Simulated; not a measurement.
# CuBiPbS3 (Aikinite): a band-gap study from LDA to G0W0 at the band limit, part 3 of 3

The study climbs from cheap functionals to G0W0 on CuBiPbS3 (Aikinite) and then asks what each convergence step is worth.

Density functionals, hybrids, G0W0, plane waves, PAW. Known limits of the many-body steps: not at the basis limit; d shell near the gap, gap tends to lie low; no spin-orbit coupling; coarse k mesh.

So far. Step 10 (G0W0, 2×4×2 mesh, 1393 empty bands, screening to 110 eV): Against the run with 2×4×2 mesh, 647 empty bands, screening to 66 eV, the gap moves by −0.13 eV. Step 11 (G0W0@HSE06, 2×4×2 mesh, 647 empty bands, screening to …): Against the run with 2×4×2 mesh, 647 empty bands, screening to 66 eV on LDA, the gap moves by +0.12 eV, while the start moved by +0.84 eV.

In doubt: one-shot GW on d or f shells is unsure (steps 8, 9, 10, 11, 12, 13, 14), so the values of those runs are not to be relied on; masses and optical values from hybrid runs of this build are listed as unsure (step 11), which bears on the screening that GW takes from such a start; the program warns that the response may not be converged on this k-mesh (step 7), which bears on dielectric and field responses.

### Step 12. G0W0@LDA, 2×4×2 mesh, 647 empty bands, screening to 66 eV, plasmon pole

A plasmon pole stands in for the full frequency dependence of the screening; this run shows what that costs in accuracy.

This step: G0W0 on LDA, plane waves, PAW.

Input file input.yaml:

```yaml
crystal:
  lattice:
    - [11.638, 0.0, 0.0]
    - [0.0, 4.039, 0.0]
    - [0.0, 0.0, 11.319]
  atoms:
    - { symbol: Cu, position: [0.2338, 0.25, 0.2085] }
    - { symbol: Cu, position: [0.2662, 0.75, 0.7085] }
    - { symbol: Cu, position: [0.7338, 0.25, 0.2915] }
    - { symbol: Cu, position: [0.7662, 0.75, 0.7915] }
    - { symbol: Bi, position: [0.0189, 0.25, 0.6827] }
    - { symbol: Bi, position: [0.4811, 0.75, 0.1827] }
    - { symbol: Bi, position: [0.5189, 0.25, 0.8173] }
    - { symbol: Bi, position: [0.9811, 0.75, 0.3173] }
    - { symbol: Pb, position: [0.8329, 0.25, 0.0105] }
    - { symbol: Pb, position: [0.6671, 0.75, 0.5105] }
    - { symbol: Pb, position: [0.3329, 0.25, 0.4895] }
    - { symbol: Pb, position: [0.1671, 0.75, 0.9895] }
    - { symbol: S, position: [0.716, 0.25, 0.6986] }
    - { symbol: S, position: [0.784, 0.75, 0.1986] }
    - { symbol: S, position: [0.216, 0.25, 0.8014] }
    - { symbol: S, position: [0.284, 0.75, 0.3014] }
    - { symbol: S, position: [0.0467, 0.25, 0.14] }
    - { symbol: S, position: [0.4533, 0.75, 0.64] }
    - { symbol: S, position: [0.5467, 0.25, 0.36] }
    - { symbol: S, position: [0.9533, 0.75, 0.86] }
    - { symbol: S, position: [0.3775, 0.25, 0.0559] }
    - { symbol: S, position: [0.1225, 0.75, 0.5559] }
    - { symbol: S, position: [0.8775, 0.25, 0.4441] }
    - { symbol: S, position: [0.6225, 0.75, 0.9441] }
kpoints:
  mp_grid: { grid: [2, 4, 2] }
hamiltonian:
  xc: lda
scf:
  occupations: { method: fixed }
gw:
  n_empty_bands: 647
  ecut_chi: 66
  qp_bands: [v2, c2]
  qp_kpoints: band_edges
  screening: { model: godby_needs }
```

The run is started by

```bash
$ dft run input.yaml --threads 32 --pin off --max-ram 129024MiB --backend cuda --events-out ev --progress --plain --runs-dir out --devices 1 --max-vram 157GiB  # rebuilt from the run's record
```

Numbers of over 12 decimals in the logs are rounded to 6 here.

Output:

```text
GPUs: using 1 of 1 available (devices: 1).
[...]
GPU FFT provider: cuFFT
GPU libraries: cuBLAS 13.8.1, cuFFT 12.4.0, cuSOLVER 12.3.2
[...]
Crystal: 24 atoms, lattice volume = 532.060 Å³
Basis set: ecut = 420 eV, 10407 PW (Γ)
Bands: 159, of which v1, the nominal top of the filled ones, is band 132 counted from 1 (131 counted from 0)
Symmetry: 8 space group operations
[...]
k-points: 12 of 16
[...]
1   134      9.7092   -10.6117    -2.8870   -13.9893  0.8011    10.2009    10.1998  root
[...]
11   131      8.2481   -30.6413     4.8642   -25.7443  0.7414     8.2153     8.2153  root
    11   132      8.2481   -30.6413     4.8642   -25.7443  0.7414     8.2153     8.2153  root
    11   133     10.5297   -10.4361    -3.2055   -14.1856  0.7965    11.0749    11.0738  root
    11   134     10.5297   -10.4361    -3.2055   -14.1856  0.7965    11.0749    11.0738  root
[key lines of the parts left out:]
SCF converged after 9 iterations
Free energy (F): -131419.119090 eV
Fermi energy:    9.023047 eV
```

Wall time 35 s (1 × NVIDIA GB200 with 32 threads of Arm Neoverse V2, shared host); peak memory 4.5 GiB.

This step gave:

```
bands summed                                 : 779
plasmon-pole fit frequency                   : 26.16 eV
RPA ε∞ on this mesh (eigenvalues)            : 16.71, 17.57, 17.96
plane waves in the screening matrix          : 649
G0W0 gap on the mesh                         : 1.027 eV
k of the valence top                         : 0, 0, -0.5
k of the conduction bottom                   : 0, 0.25, 0
starting gap on the mesh                     : 0.5953 eV
least direct G0W0 gap on the computed points : 1.126 eV
```

Against the run with 2×4×2 mesh, 647 empty bands, screening to 66 eV, the gap moves by −0.05 eV.

### Step 13. G0W0@LDA, 2×4×2 mesh, 647 empty bands, screening to 66 eV, hard PAW files

Other atomic data (hard PAW) test the pseudisation: the cutoff goes from 420 to 700 eV and the valence electrons from 264 to 328, which opens shells that were frozen.

Changes to input.yaml since step 12:

```diff
@@ -34,2 +34,3 @@
   xc: lda
+  pseudopotentials: { kind: paw, source: dft }
 scf:
@@ -41,2 +42,2 @@
   qp_kpoints: band_edges
-  screening: { model: godby_needs }
+  screening: { model: contour_deformation }
```

Output:

```text
GPUs: using 1 of 1 available (devices: 1).
[...]
Crystal: 24 atoms, lattice volume = 532.060 Å³
Basis set: ecut = 700 eV, 22375 PW (Γ)
Bands: 197, of which v1, the nominal top of the filled ones, is band 164 counted from 1 (163 counted from 0)
Symmetry: 8 space group operations
[...]
k-points: 12 of 16
[...]
1   166     10.6374   -10.5954    -2.8813   -13.9728  0.7709    11.1390    11.1334  root
[...]
11   163      9.1739   -30.6480     4.8592   -25.7491  0.6798     9.1342     9.1343  root
    11   164      9.1739   -30.6480     4.8592   -25.7491  0.6798     9.1342     9.1343  root
    11   165     11.4573   -10.4240    -3.2182   -14.1725  0.7635    11.9957    11.9878  root
    11   166     11.4573   -10.4240    -3.2182   -14.1725  0.7635    11.9957    11.9878  root
[key lines of the parts left out:]
SCF converged after 11 iterations
Free energy (F): -159651.527719 eV
Fermi energy:    9.948546 eV
```

It took 66 s on 1 × NVIDIA GB200 with 32 threads; peak memory 8.4 GiB.

Numbers from this step:

```yaml
bands_summed: 811
rpa_eps_infinity_on_this_mesh_eigenvalues: 16.66, 17.52, 17.91
plane_waves_in_the_screening_matrix: 649
g0w0_gap_on_the_mesh: 1.069 eV
k_of_the_valence_top: 0, 0, -0.5
k_of_the_conduction_bottom: 0, 0.25, 0
starting_gap_on_the_mesh: 0.5978 eV
least_direct_g0w0_gap_on_the_computed_points: 1.165 eV
```

Against the run with 2×4×2 mesh, 647 empty bands, screening to 66 eV, the gap moves by −0.004 eV.

### Step 14. G0W0@r2SCAN, 2×4×2 mesh, 647 empty bands, screening to 66 eV

This step: G0W0 on r2SCAN, plane waves, PAW.

Changes to input.yaml since step 13:

```diff
@@ -33,4 +33,3 @@
 hamiltonian:
-  xc: lda
-  pseudopotentials: { kind: paw, source: dft }
+  xc: r2scan
 scf:
```

Output:

```text
GPUs: using 1 of 1 available (devices: 1).
[...]
Crystal: 24 atoms, lattice volume = 532.060 Å³
Basis set: ecut = 500 eV, 13537 PW (Γ), exchange–correlation on 360×120×360 points (64 copies of the dense FFT grid, shifted against one another)
Bands: 159, of which v1, the nominal top of the filled ones, is band 132 counted from 1 (131 counted from 0)
Symmetry: 8 space group operations
[...]
k-points: 12 of 16
[...]
1   133     10.2240   -10.1164    -2.9228   -13.2513  0.7850    10.4368    10.4362  root
     1   134     10.2240   -10.1164    -2.9228   -13.2513  0.7850    10.4368    10.4362  root
[...]
11   131      8.4939   -32.9650     5.3701   -27.5775  0.6815     8.4764     8.4764  root
    11   132      8.4939   -32.9650     5.3701   -27.5775  0.6815     8.4764     8.4764  root
    11   133     11.0509   -10.0947    -3.1574   -13.5108  0.7783    11.3107    11.3095  root
    11   134     11.0509   -10.0947    -3.1574   -13.5108  0.7783    11.3107    11.3095  root
[key lines of the parts left out:]
SCF converged after 9 iterations
```

It took 41 s on 1 × NVIDIA GB200 with 32 threads; peak memory 7.8 GiB.

Numbers from this step:

- bands summed: 779
- RPA ε∞ on this mesh (eigenvalues): 12.09, 13.21, 13.52
- plane waves in the screening matrix: 649
- G0W0 gap on the mesh: 1.046 eV
- k of the valence top: 0, 0, -0.5
- k of the conduction bottom: 0, 0.25, 0
- starting gap on the mesh: 0.8586 eV
- least direct G0W0 gap on the computed points: 1.151 eV

Against the run with 2×4×2 mesh, 647 empty bands, screening to 66 eV on HSE06, the gap moves by −0.15 eV, while the start moved by −0.58 eV.

### Step 15. The ladder

Times are wall times on 1 × NVIDIA GB200 with 32 threads of Arm Neoverse V2, shared host, good to a factor of about two. G0W0 rows are gaps on the mesh, lowered by the amount that the mesh misses the start's edges, a rough step that assumes the same correction there.

```csv
level,gap (eV),least direct gap (eV),time
LDA,0.59,0.62,2.7 s
LDA+SOC,0.36,0.37,4.4 s
r2SCAN,0.86,0.91,2.5 s
HSE06,1.44,1.45,29 s
PBE0,2.07,2.08,29 s
G0W0@LDA (229 empty bands),1.44,-,23 s
G0W0@LDA (647 empty bands),1.07,-,37 s
G0W0@LDA (1393 empty bands),0.94,-,94 s
G0W0@HSE06 (647 empty bands),1.19,-,2.1 min
"G0W0@LDA (647 empty bands, plasmon pole)",1.02,-,35 s
"G0W0@LDA (647 empty bands, hard PAW)",1.06,-,66 s
G0W0@r2SCAN (647 empty bands),1.04,-,41 s
```

### Step 16. Adding up the best estimate

```
                                                                   term      eV  running total (eV)
                                             G0W0 on the mesh, top rung   0.944               0.944
to the limit, by a line in one over the bands through the two top rungs  −0.135               0.809
                                                band edges off the mesh  −0.007               0.802
                                            spin-orbit change, from LDA  −0.226               0.576
```

Changes that are not added in, each against a run with equal bands and cutoff:

```csv
change,eV
start HSE06,+0.12
plasmon pole in place of full frequency,−0.05
hard PAW files,−0.004
start r2SCAN,−0.03
```

### Step 17. Summary of results

| Item | Value |
| --- | --- |
| LDA gap | 0.59 eV, indirect (only 31 meV under the direct gap) |
| HSE06 | 1.44 eV |
| PBE0 | 2.07 eV |
| G0W0, top rung on the mesh | 0.94 eV |
| best estimate, G0W0@LDA with spin-orbit change | 0.58 eV |
| GW settings of the top rung | 2×4×2 mesh, 1393 empty bands, screening to 110 eV |
| known limits | one-shot GW, static lattice; one k mesh, untested; d shell near the gap, gap tends to lie low; coarse k mesh |

**Reading.** The best estimate for G0W0@LDA is 0.58 eV, indirect (only 10 meV under the direct gap) by LDA+SOC, against 0.36 eV at the start (both with spin-orbit coupling). The pair of rungs below gives a limit −0.06 eV away. Of the changes left open the largest, +0.12 eV, comes from starting at HSE06. Among the functionals r2SCAN comes nearest: +0.06 eV from the estimate without its spin-orbit term (0.80 eV). The RPA ε∞ on the GW mesh averages 17.3 against 17.1 from perturbation theory, which takes a denser mesh of its own and holds the xc response as well. The coupling also moves a band edge to another k point, so its change of the gap does not carry over to G0W0 exactly. All runs took 8.6 min, 81 % of it in G0W0. The 2×4×2 mesh is coarse for this cell (its supercell is 16 Å along the shortest edge). The RPA ε∞ on it, from the LDA start, is 16.67, 17.48 and 17.88; such meshes misread the long-range screening, most where the gap is narrow. A d shell, filled or nearly so, lies near the gap. One-shot GW converges very slowly in bands there, not always from below, and on a semilocal start the gap tends to come out low; starts rich in exact exchange can overshoot instead.

[Paths, hosts, dates, memory and timing lines, banners, echoed tables and standing remarks are left out of the program output.]

[Logs are printed without paths, hosts, clocks, repeated set-up lines and the standing remarks that a program may print on its own settings, such as how far it seeks lower states.]

[Runs of the session that timed out or met a known fault of the program may be left out.]

[Cells called generated may have been cut or substituted from an entry of the Crystallography Open Database or the Materials Project.]

[Hosts, paths, dates, database ids (printed as entryN), source tags and the programs' standing remarks are cut or masked in the printed files.]
